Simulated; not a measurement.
# ZnF2 (model structure): second-harmonic generation and kin

How strongly does ZnF2 (model structure) double the frequency of light? The structure is a model built here, which may or may not match a known phase.

Program: an electronic-structure code. Level of theory: DFT, PBE, plane-wave PAW, default files, scalar-relativistic, independent-particle optical response without local fields. Results are calculated unless marked as measured.

This is a report of a sequence of runs, with most program output left out.

### 1. The starting structure

The cell holds 3 atoms: 1 Zn and 2 F. Cell: a = 2.781 Å, b = 2.781 Å, c = 27.809 Å, α = 90.0°, β = 90.0°, γ = 90.0°. All Cl replaced by F in a single layer of ZnCl2. Vacuum lies along c. The height across the vacuum is the one that the program set for its solve, not the one typed.

### 2. Relaxation

Spectra hang on bond lengths, so the cell is first brought to its minimum.

This step: DFT, PBE, plane-wave PAW, default files, scalar-relativistic, relaxation.

Input file input.yaml:

```yaml
crystal:
  lattice:
    - [2.78067485, 0.0, 0.0]
    - [0.0, 2.78067485, 0.0]
    - [0.0, 0.0, 18.6675]
  atoms:
    - { symbol: Zn, position: [0.0, 0.0, 0.5] }
    - { symbol: F, position: [0.5, 0.0, 0.55369536] }
    - { symbol: F, position: [0.0, 0.5, 0.44630464] }
  periodic: [true, true, false]
kpoints:
  mp_grid: { grid: [8, 8, 1] }
scf:
  occupations: { method: fermi_dirac, width: 0.05 }
hamiltonian:
  xc: pbe
  pseudopotentials: { kind: paw }
output:
  forces: true
  stress: true
relax:
  f_tol: 0.02
  max_steps: 50
  cell: {}
```

Run with:

```console
dft run input.yaml --threads 4 --pin off --max-ram 8192MiB --backend cpu --events-out ev --progress --plain --runs-dir out
```

It took 19 s on 4 threads of AMD EPYC 7B13 (Zen 3), shared host; peak memory 0.59 GiB; 69 s of CPU time.

With the open boundary the program solves in a cell lengthened to 27.8 Å along the normal; volumes below are of that cell.

The steps of the relaxation:

| step | energy less that of the first step (eV) | largest force component (eV/Å) | volume (Å³) |
| --- | --- | --- | --- |
| 1 | 0.0000 | 5.2939 | 215.03 |
| 2 | -1.2569 | 2.5286 | 236.50 |
| 3 | -1.7670 | 0.7668 | 259.00 |
| 4 | -1.8178 | 0.2054 | 268.08 |
| 5 | -1.8216 | 0.0745 | 267.87 |
| 6 | -1.8237 | 0.0034 | 266.30 |
| 7* | -1.9968 | 0.0365 | 266.30 |
| 8 | -2.0763 | 0.0454 | 283.82 |
| 9 | -2.0896 | 0.0755 | 308.42 |
| 10 | -2.0944 | 0.0178 | 305.87 |
| 11* | -2.1604 | 0.0014 | 305.87 |
| 12 | -2.1652 | 0.0001 | 315.08 |
| 13 | -2.1627 | 0.0036 | 320.70 |
| 14* | -2.1745 | 0.0006 | 320.70 |
| 15 | -2.1736 | 0.0009 | 322.59 |
| 16* | -2.1747 | 0.0006 | 322.59 |

Relaxation steps marked * repeat the geometry before them on a plane-wave basis chosen anew for their cell, so energy and pressure can jump there.

Forces are held to the 8 operations that the run works with; a distortion that breaks them can't arise in this run.

| cell as run | before | after | change |
| --- | --- | --- | --- |
| a (Å) | 2.781 | 3.406 | +22.5 % |
| b (Å) | 2.781 | 3.406 | +22.5 % |

The atoms that moved most (Å, along periodic axes as changes of fractional coordinates times the final cell, across vacuum about the mean position):

| atom | dx | dy | dz | length |
| --- | --- | --- | --- | --- |
| F3 | 0.000 | 0.000 | 0.085 | 0.085 |
| F2 | 0.000 | 0.000 | -0.085 | 0.085 |

Final coordinates:

```
Zn F
1.0
     3.40589    0.00000    0.00000
     0.00000    3.40589    0.00000
     0.00000    0.00000   27.80943
Zn F
1 2
Cartesian
  0.0000 0.0000 9.3337
  1.7029 0.0000 10.2514
  0.0000 1.7029 8.4161
```

The relaxation ends with a largest force component of 6.1e-4 eV/Å.

### 3. Ground state and bands

First the ground state: is it a metal or has it a gap?

This step: DFT, PBE, plane-wave PAW, default files, scalar-relativistic, ground state.

Input file input.yaml:

```yaml
crystal:
  lattice:
    - [3.4058883835, 0.0, 0.0]
    - [0.0, 3.4058883835, 0.0]
    - [0.0, 0.0, 16.84]
  atoms:
    - { symbol: Zn, position: [0.0, 0.0, 0.5] }
    - { symbol: F, position: [0.5, 0.0, 0.5544917512] }
    - { symbol: F, position: [0.0, 0.5, 0.4455082488] }
kpoints:
  mp_grid: { grid: [7, 7, 1] }
  band_path:
    path: [[0.5, 0.5, 0.0], [0.0, 0.0, 0.0], [0.0, 0.5, 0.0], [0.5, 0.5, 0.0]]
    npoints: 20
scf:
  occupations: { method: fermi_dirac, width: 0.05 }
  n_extra_bands: 7
hamiltonian:
  xc: pbe
  pseudopotentials: { kind: paw }
output:
  forces: true
  stress: true
  populations: true
  write_bands: true
  write_density: true
  write_potential: true
  elf: true
  volumetric_format: npy
```

It took 2.5 s on 4 threads; peak memory 0.53 GiB; 8.7 s of CPU time.

Numbers from this step:

```
free energy                  : -4936.7108 eV
Fermi energy                 : -4.287 eV
gap by band count            : 4.455 eV
electrons                    : 26
symmetry operations          : 8
gap on the k-mesh            : 4.455 eV
gap on the path              : 4.454 eV
least direct gap on the path : 4.562 eV
```

There is a gap, 4.45 eV on the path.

### 4. Spectrum

With the density converged, the vertical transitions are summed over the zone.

This step: DFT, PBE, plane-wave PAW, default files, scalar-relativistic, independent-particle optical response without local fields.

input.yaml, the sections that differ from step 3:

```yaml
kpoints:
  mp_grid: { grid: [7, 7, 1] }
scf:
  occupations: { method: fixed }
output:
  optics:
    e_range: [0, 15]
    de: 0.05
    sigma: 0.1
    nscf_kmesh: { grid: [18, 18, 1] }
    bands: { spectra_wanted_up_to: 15 }
# crystal, hamiltonian: as in step 3
```

Wall time 18 s (4 threads); peak memory 0.96 GiB; 68 s of CPU time.

Numbers from this step:

| Property | Result |
| --- | --- |
| static polarisability along x | 0.4280 Å |
| onset (0.5 % absorbance, or the direct gap if higher) | 4.605 eV |
| strongest absorbance peak | 11.03 eV |
| peak absorbance | 4.645 % |
| least direct gap on the mesh | 4.562 eV |
| bands summed | 38 |
| spectra valid up to | 19.08 eV |
| program's estimate of the k-sum error in Im epsilon | 0.06 % |
| electrons in the f-sum | 5.547 |

The absorbance of the free sheet, E ∥ x or y has structure finer than the step of the table below, so its rows give means over 0.5 eV, whole bins alone (the curve runs from 0 to 15 eV). Peaks (eV: height): 7.90: 1.85, 11.05: 4.63, 14.40: 4.31.

Absorbance of the free sheet, E ∥ x or y against photon energy; means over each step:

| photon energy (eV) | absorbance of the free sheet, E ∥ x or y (%) |
| --- | --- |
| 4.0 | 0 |
| 4.5 | 0.331 |
| 5.0 | 1.24 |
| 5.5 | 1.07 |
| 6.0 | 0.955 |
| 6.5 | 0.904 |
| 7.0 | 0.919 |
| 7.5 | 1.14 |
| 8.0 | 1.57 |
| 8.5 | 1.23 |
| 9.0 | 2.51 |
| 9.5 | 3.07 |
| 10.0 | 2.90 |
| 10.5 | 3.05 |
| 11.0 | 4.04 |
| 11.5 | 3.79 |
| 12.0 | 3.23 |
| 12.5 | 2.99 |
| 13.0 | 2.94 |
| 13.5 | 3.09 |
| 14.0 | 3.32 |
| 14.5 | 3.89 |

### 5. Second-order susceptibility

Perturbation theory gives the static χ(2) as a third derivative of the energy, with local fields and without empty bands; it vanishes with a centre of inversion.

This step: DFT, PBE, plane-wave PAW, default files, scalar-relativistic, static second-order response by perturbation theory.

input.yaml, the sections that differ from step 4:

```yaml
crystal:
  lattice:
    - [3.4058883835, 0.0, 0.0]
    - [0.0, 3.4058883835, 0.0]
    - [0.0, 0.0, 16.84]
  atoms:
    - { symbol: Zn, position: [0.0, 0.0, 0.5] }
    - { symbol: F, position: [0.5, 0.0, 0.5544917512] }
    - { symbol: F, position: [0.0, 0.5, 0.4455082488] }
  periodic: [true, true, false]
dielectric:
  raman: true
# kpoints, scf, hamiltonian: as in step 4
# output: removed
```

Elapsed: 98 s, on 4 threads; peak memory 1.9 GiB; 6.2 min of CPU time.

Read-outs, printed or worked out from the files:

```
largest chi(2) component at low energy : 0.06651 nm pm/V
```

Static second-order susceptibility; symmetry ties some of these components together, cell value times cell height. Chi2, by row:

| component | χ(2) (nm·pm/V) |
| --- | --- |
| xxz | -0.07 |
| yyz | 0.07 |

### 6. Outcome

| Quantity | Value |
| --- | --- |
| gap on the path | 4.45 eV |
| least direct gap on the path | 4.56 eV |
| static polarisability along x | 0.428 Å |
| onset (0.5 % absorbance, or the direct gap if higher) | 4.60 eV |
| strongest absorbance peak | 11.0 eV |
| peak absorbance | 4.65 % |
| largest chi(2) component at low energy (second-order susceptibility) | 0.0665 nm pm/V |

In words: The largest component at low energy is 0.0665 nm pm/V. In the base spectrum excitons and phonon-assisted transitions are missing, and so are local fields; PBE gaps are as a rule too small, which pulls the onset down and the polarisability up. In the base run ε includes the program's bounded estimate of what the bands above those summed add. In the base run the cell is 16.8 Å high, and the in-plane polarisability is (ε − 1) times that height over 4π; a run in another cell uses its own height.

[Logs are printed without paths, hosts, clocks, repeated set-up lines and the standing remarks that a program may print on its own settings, such as how far it seeks lower states.]

[Hosts, paths, dates, database ids (printed as entryN), source tags and the programs' standing remarks are cut or masked in the printed files.]
